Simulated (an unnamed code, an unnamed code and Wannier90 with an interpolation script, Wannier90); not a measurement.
# CaC2 (C2/m): quasiparticle bands by Wannier interpolation

Aim: the G0W0 bands of CaC2 (C2/m) along the symmetry lines, with the gap off the mesh.

Program: the unnamed code. Level of theory: LDA, Wannier functions and G0W0, plane waves, PAW. Results are calculated unless marked as measured.

## (1) The structure

It takes space group C2/m (No. 12, monoclinic). Conventional cell: a = 7.158 Å, b = 3.831 Å, c = 7.416 Å, α = 90.00°, β = 106.97°, γ = 90.00°. Nearest to Ca lie 9 C at 2.57 to 2.92 Å. Nearest to C lie 1 C at 1.25 Å and 4 Ca at 2.61 to 2.77 Å. Nearest to C lie 1 C at 1.25 Å and 5 Ca at 2.57 to 2.92 Å. Farther neighbours are not listed.

The cell and positions are those that the Materials Project relaxed with its own functionals (PBE, PBE+U or r2SCAN), kept fixed. At the settings of the band run the largest force is still 0.11 eV/Å. The default PAW set here is soft_2. Its files were made with PBE.

## (2) LDA bands

The cheap functional maps the bands first; the places of the edges decide which points the dearer methods must see.

This step: DFT, LDA, plane waves, PAW.

Contents of input.yaml:

```yaml
crystal:
  lattice:
    - [3.5788989333, -1.915293625, 0.0]
    - [3.5788989333, 1.915293625, 0.0]
    - [-2.1642492833, 0.0, 7.0929296546]
  atoms:
    - { symbol: Ca, position: [0.79740933, 0.79740933, 0.75351035] }
    - { symbol: Ca, position: [0.20259067, 0.20259067, 0.24648965] }
    - { symbol: C, position: [0.07922243, 0.07922243, 0.56430753] }
    - { symbol: C, position: [0.92077757, 0.92077757, 0.43569247] }
    - { symbol: C, position: [0.45185789, 0.45185789, 0.05825021] }
    - { symbol: C, position: [0.54814211, 0.54814211, 0.94174979] }
kpoints:
  mp_grid: { grid: [6, 6, 2] }
  band_path:
    path:
      - [[0.0, 0.0, 0.0], [-0.32826596, 0.32826596, 0.0]]
      - [[-0.67173404, -0.32826596, 0.0], [-0.5, -0.5, 0.0], [0.0, 0.0, 0.0], [-0.5, -0.5, 0.5], [-0.69378093, -0.30621907, 0.5]]
      - [[-0.30621907, 0.30621907, 0.5], [0.0, 0.0, 0.5], [0.0, 0.0, 0.0]]
      - [[-0.5, 0.0, 0.5], [0.0, 0.0, 0.0], [-0.5, 0.0, 0.0]]
    npoints: 10
hamiltonian:
  xc: lda
scf:
  occupations: { method: fermi_dirac, width: 0.02 }
  n_extra_bands: 51
output:
  eigenvalues: true
  forces: true
  stress: true
  fatbands: true
  write_density: true
  write_potential: true
  elf: true
  volumetric_format: npy
```

The run is started by

```sh
$ dft run input.yaml --threads 4 --pin off --max-ram 18432MiB --backend cpu --events-out ev --progress --plain --runs-dir out
```

Numbers of over 12 decimals in the logs are rounded to 6 here.

Output:

```text
scf.n_extra_bands = 51 over 18 filled bands (N_el = 36.0): the run solves 69 bands
Engine: dft, aarch64-unknown-linux-gnu
Pseudopotentials: kind: paw
Pseudopotential: Ca, paw, valence charge 10, recommended cutoff 420 eV (normal), Ca.paw
Pseudopotential: C, paw, valence charge 4, recommended cutoff 420 eV (normal), C.paw
Functional definition: SPW92
  exchange = slater_x
  correlation = pw_c
Crystal: 6 atoms, lattice volume = 97.239 Å³
Basis set: ecut = 420 eV, 1909 PW (Γ)
Bands: 69, of which v1, the nominal top of the filled ones, is band 18 counted from 1 (17 counted from 0)
Symmetry: 4 space group operations
Space group: C2/m (ITA 12), of the structure as read, at distance tolerance 4.6e-5 Å
k-points: 26 of 72
Non-local potential: Ca, projectors of the file, l = 0: 3, l = 1: 2, l = 2: 2
Non-local potential: C, projectors of the file, l = 0: 2, l = 1: 2, l = 2: 1
PAW form: soft (Blöchl's): semilocal exchange-correlation on the pseudo side does not see the compensation charge
PAW frozen core: Ca, regenerated for the run's functional, and the local potential with it (the file was generated under x = pbe(κ = 0.804, μ = 0.219515), c = pbe(β = 0.066725))
PAW frozen core: C, regenerated for the run's functional, and the local potential with it (the file was generated under x = pbe(κ = 0.804, μ = 0.219515), c = pbe(β = 0.066725))
PAW one-centre angular grid: Ca, 110 points (default); XC on 64 Gauss nodes
PAW one-centre angular grid: C, 110 points (default); XC on 64 Gauss nodes
Initial density: superposition of atomic densities (neutral atoms: chi_scale 0, normalization atom), corrected by the library's trained network
Initial wavefunctions: pseudopotential atomic-orbital guess
Functional: x = slater, c = lda
SCF iter   1: F=—  HF=-4516.616327 eV  |F-HF|=—  |Δ(HF+E_count)|=         —  Δρ=6.99e-3  dr2=4.87e-2  ethr=1.77e-3  ⟨swp⟩=6.1  Hψ=9517  notcnv=0  defer=472
preconditioner: auto → Resta (q_TF=auto, 2.312 Å⁻¹)  ε∞=1.6  [insulator: Δε(μ)=2.099 eV  Ē_g=26.773 eV  σ=0.020 eV  W_gap=1.00  n_scr=24 (ndim 8)  ℏωp=21.3 eV  f_vac=0.000  D(μ)=0.00/eV (n_scr^D=0)  ε∞_Penn≈1.6]
SCF iter   2: F=—  HF=-4516.602461 eV  |F-HF|=—  |Δ(HF+E_count)|=   1.39e-2  Δρ=3.88e-3  dr2=1.85e-2  ethr=1.35e-4  ⟨swp⟩=1.8  Hψ=2148  notcnv=0  defer=1164
SCF iter   3: F=—  HF=-4516.596858 eV  |F-HF|=—  |Δ(HF+E_count)|=   5.60e-3  Δρ=7.74e-4  dr2=5.46e-4  ethr=5.13e-5  ⟨swp⟩=2.0  Hψ=947  notcnv=0  defer=1190
SCF iter   4: F=—  HF=-4516.596651 eV  |F-HF|=—  |Δ(HF+E_count)|=   2.07e-4  Δρ=1.78e-4  dr2=2.78e-5  ethr=1.52e-6  ⟨swp⟩=2.0  Hψ=1154  notcnv=0  defer=1190
SCF iter   5: F=—  HF=-4516.596639 eV  |F-HF|=—  |Δ(HF+E_count)|=   1.15e-5  Δρ=3.30e-5  dr2=1.72e-6  ethr=7.71e-8  ⟨swp⟩=1.8  Hψ=1040  notcnv=0  defer=1190
SCF iter   6: F=—  HF=-4516.596639 eV  |F-HF|=—  |Δ(HF+E_count)|=   2.13e-7  Δρ=1.10e-5  dr2=1.58e-7  ethr=4.78e-9  ⟨swp⟩=1.9  Hψ=1074  notcnv=0  defer=1190
SCF iter   7: F=-4516.596639 eV  HF=-4516.596639 eV  |F-HF|=1.22e-8  |Δ(HF+E_count)|=   4.93e-8  Δρ=2.65e-6  dr2=1.44e-8  ethr=2.78e-10  ⟨swp⟩=16.5  Hψ=13119  notcnv=0
SCF 1 converged in 7 iterations: F = -4516.596639 eV  dr2 = 1.44e-8
[...]
NSCF: frozen V_eff on 94 k-points
SCF converged after 7 iterations
Free energy (F): -4516.596639 eV
Harris-Foulkes:  -4516.596639 eV  (|F-HF|=1.22e-8)
Internal energy: -4516.596639 eV  (E = F + TS)
E sigma→0 (E₀):  -4516.596639 eV
Fermi energy:    5.011629 eV
--- Per-component energies (eV) ---
  E_band       = -314.459580
  E_kinetic    = 899.396252
  E_local      = -1950.894662  (includes V_loc(G=0)·N_el)
  E_nonlocal   = 250.113754
  E_hartree    = 608.970620
  E_xc         = -456.897628
  E_vxc        = -571.468368  (∫ρ·V_xc dr)
  E_paw        = -1997.678169  (= ΣΔE_a)
  E_vpaw       = -159.547312  (= ΣTr[D̂ρ^β])
  E_aug_tail   = 0.000020  (compensation charges beyond the density's cutoff)
  E_ewald      = -1870.424487
  E_core_change = 0.817662  (= ΣΔE_core)
  E_smearing   = -0.000000  (= −TS)
  E_closure    = 0.000000  (closes the sum)
  Σ components = -4516.596639   (vs F -4516.596639, Δ=0.00e0)
--- Forces (eV/Å), atoms counted from 1 ---
  atom   1  Ca    -0.04308998     0.00000000    -0.01791376
  atom   2  Ca     0.04308998     0.00000000     0.01791376
  atom   3  C      0.06425266     0.00000000     0.08523086
  atom   4  C     -0.06425266     0.00000000    -0.08523086
  atom   5  C     -0.03154289     0.00000000     0.08089812
  atom   6  C      0.03154289     0.00000000    -0.08089812
  max |Σ_I F_I| component: 1.39e-17 eV/Å
--- Stress (GPa, compression-positive) ---
       -4.477852       0.000000       0.197186
        0.000000      -4.332933      -0.000000
        0.197187      -0.000000      -4.212561
  P = ⅓ Tr σ = -4.3411 GPa (-43.411 kbar)
--- Band table (eV; the first three rows and the last of 26) ---
  k-point 0: bands = [... 14 lower, 3.1051, 3.2165, 3.4898, 3.6543, 6.9867, 7.8905, 8.7829, 8.8005, ... 47 higher]
  k-point 1: bands = [... 14 lower, 3.0664, 3.3650, 3.6779, 3.7036, 7.5248, 7.8540, 8.6431, 8.6889, ... 47 higher]
  k-point 2: bands = [... 14 lower, 2.9957, 3.1334, 3.4836, 3.6232, 7.2116, 8.0014, 8.6879, 8.7358, ... 47 higher]
  k-point 25: bands = [... 14 lower, 2.7808, 3.0817, 3.8085, 3.9095, 8.3617, 8.8346, 9.3947, 10.1082, ... 47 higher]
```

Run time: 9.4 s. Hardware: 4 threads of Arm Neoverse V1, shared host; peak memory 0.62 GiB; 37 s of CPU time.

The column dr2 measures how far the density is from self-consistency, as an energy; F and HF (Harris–Foulkes) agree once it is small.

This step gave:

| Property | Result |
| --- | --- |
| pressure | -4.341 GPa |
| filled bands | 18 |
| gap | 2.137 eV |
| valence top at | k = (-0.350, -0.350, 0.350) |
| conduction bottom at | L_2 |
| least direct gap | 2.623 eV |

The gap is indirect, with the least direct gap 0.49 eV higher. The pressure of -4 GPa says that this functional would shrink the cell; it is kept.

Valence density in the ac plane of the conventional cell at fractional y = 0.000, with atoms of Ca and C within 0.2 Å of it. It is the smooth field of the valence electrons, not physical close to the nuclei.

Values in e/Å³, 11 rows by 16 columns, each cell a mean:
```
0.0 0.0 0.0 0.0 0.1 0.3 0.7 1.6 2.1 1.7 0.9 0.2 0.1 0.1 0.1 0.1
0.0 0.0 0.0 0.0 0.1 0.1 0.3 0.6 1.0 0.8 0.4 0.4 1.4 1.9 0.9 0.2
0.1 0.1 0.1 0.1 0.1 0.1 0.1 0.1 0.2 0.1 0.3 2.1 5.7 5.5 2.0 0.2
0.3 0.7 0.7 0.4 0.1 0.0 0.0 0.0 0.0 0.0 0.2 1.4 2.9 1.9 0.5 0.2
1.6 1.8 1.4 0.5 0.1 0.0 0.0 0.0 0.0 0.0 0.1 0.1 0.2 0.2 0.3 0.8
2.3 1.3 0.6 0.2 0.1 0.0 0.0 0.0 0.0 0.0 0.0 0.0 0.2 0.5 1.2 2.2
0.7 0.3 0.2 0.3 0.3 0.1 0.0 0.0 0.0 0.0 0.0 0.1 0.3 1.1 1.7 1.3
0.1 0.4 2.1 4.2 2.9 0.7 0.1 0.0 0.0 0.0 0.0 0.1 0.2 0.4 0.5 0.3
0.1 1.0 4.2 5.6 2.8 0.5 0.2 0.2 0.2 0.1 0.1 0.1 0.1 0.1 0.1 0.1
0.1 0.3 0.9 0.9 0.3 0.4 0.9 1.4 1.0 0.5 0.2 0.1 0.0 0.0 0.0 0.0
0.0 0.0 0.0 0.1 0.2 0.6 1.4 2.1 2.2 1.2 0.5 0.2 0.1 0.0 0.0 0.0
```
Columns run along a (7.2 Å), rows up along c (7.4 Å), edges of the conventional cell, whose origin can differ from the input's. Atoms in or near the plane, at fractional coordinates: Ca at (0.80, 0.75), Ca at (0.20, 0.25), C at (0.08, 0.56), C at (0.92, 0.44), C at (0.45, 0.06), C at (0.55, 0.94).

Electrostatic potential energy in the ac plane of the conventional cell at fractional y = 0.000, with atoms of Ca and C within 0.2 Å of it. With pseudopotentials it is smooth inside the atoms' cores, unlike the true potential.

Values in eV, 11 rows by 16 columns, each cell a mean:
```
  8   9   9  10   9   7  -1 -17 -57 -53  -8   7   6   5   5   6
  7   9  10  10   9   9   7  -1 -15  -4   6   0 -17 -25 -13   1
  7   9  10   9   9   8   9   9   9   8   0 -27 -59 -59 -26   0
  4  -4   0   8   9   9   9  10   9   7  -1 -20 -35 -23  -3   6
-32 -59 -32   5  10  10  10  10  10   8   6   3   3   5   6   2
-27 -23  -2   7   8   8   9  10  10  10   9   9   8  -1 -32 -41
  0   6   4  -1  -2   3   7   9  10  10  10  10   8 -13 -49 -36
  6  -2 -26 -47 -37  -9   5   9  10   9   9   9   9   7   4   6
  3 -15 -49 -58 -34  -3   7   8   8   8   8   9   9  10   9   8
  5  -3 -12 -11   0   6  -7 -30 -18   4   8   9  10  10   9   8
  8   7   6   7   8   1 -39 -56 -32 -15   1   8  10   9   9   8
```
Columns run along a (7.2 Å; values clipped at the 3rd and 97th percentile), rows up along c (7.4 Å), edges of the conventional cell, whose origin can differ from the input's. Atoms in or near the plane, at fractional coordinates: Ca at (0.80, 0.75), Ca at (0.20, 0.25), C at (0.08, 0.56), C at (0.92, 0.44), C at (0.45, 0.06), C at (0.55, 0.94).

## (3) Overlaps and projections on 12×12×4

This step: overlaps and projections of LDA states for Wannier90, plane waves, PAW.

input.yaml, the sections that differ from step 2:

```yaml
kpoints:
  mp_grid: { grid: [6, 6, 2] }
scf:
  occupations: { method: fixed }
  n_extra_bands: 51
output:
  wannier:
    kmesh: [12, 12, 4]
    projections: [{ species: C, l: s, shell: 2 }, { species: C, l: p, shell: 2 }]
    minimise: false
    seedname: w
    disentanglement: { window: [-0.19, 24.94], frozen_window: [-0.19, 7.79] }
# crystal, hamiltonian: as in step 2
```

Output:

```text
[...]
Crystal: 6 atoms, lattice volume = 97.239 Å³
Basis set: ecut = 420 eV, 1909 PW (Γ)
Bands: 69, of which v1, the nominal top of the filled ones, is band 18 counted from 1 (17 counted from 0)
Symmetry: 4 space group operations
[...]
k-points: 26 of 72
[...]
--- Band table (eV; the first three rows and the last of 26) ---
  k-point 0: bands = [... 14 lower, 3.1051, 3.2166, 3.4899, 3.6543, 6.9867, 7.8906, 8.7829, 8.8006, ... 47 higher]
  k-point 1: bands = [... 14 lower, 3.0663, 3.3652, 3.6779, 3.7037, 7.5250, 7.8540, 8.6431, 8.6891, ... 47 higher]
  k-point 2: bands = [... 14 lower, 2.9957, 3.1335, 3.4836, 3.6233, 7.2117, 8.0014, 8.6879, 8.7359, ... 47 higher]
  k-point 25: bands = [... 14 lower, 2.7807, 3.0818, 3.8087, 3.9094, 8.3617, 8.8347, 9.3948, 10.1081, ... 47 higher]
[key lines of the parts left out:]
SCF converged after 6 iterations
Free energy (F): -4516.596639 eV
Fermi energy:    3.909418 eV
```

Run time: 44 s. Hardware: 4 threads; peak memory 1.8 GiB; 2.5 min of CPU time.

(Part 1 of 4 ends here.)

[Paths, hosts, dates, memory and timing lines, banners, echoed tables and standing remarks are left out of the program output.]

[Logs are printed without paths, hosts, clocks, repeated set-up lines and the standing remarks that a program may print on its own settings, such as how far it seeks lower states.]

[Runs of the session that timed out or met a known fault of the program may be left out.]

[Hosts, paths, dates, database ids (printed as entryN), source tags and the programs' standing remarks are cut or masked in the printed files.]
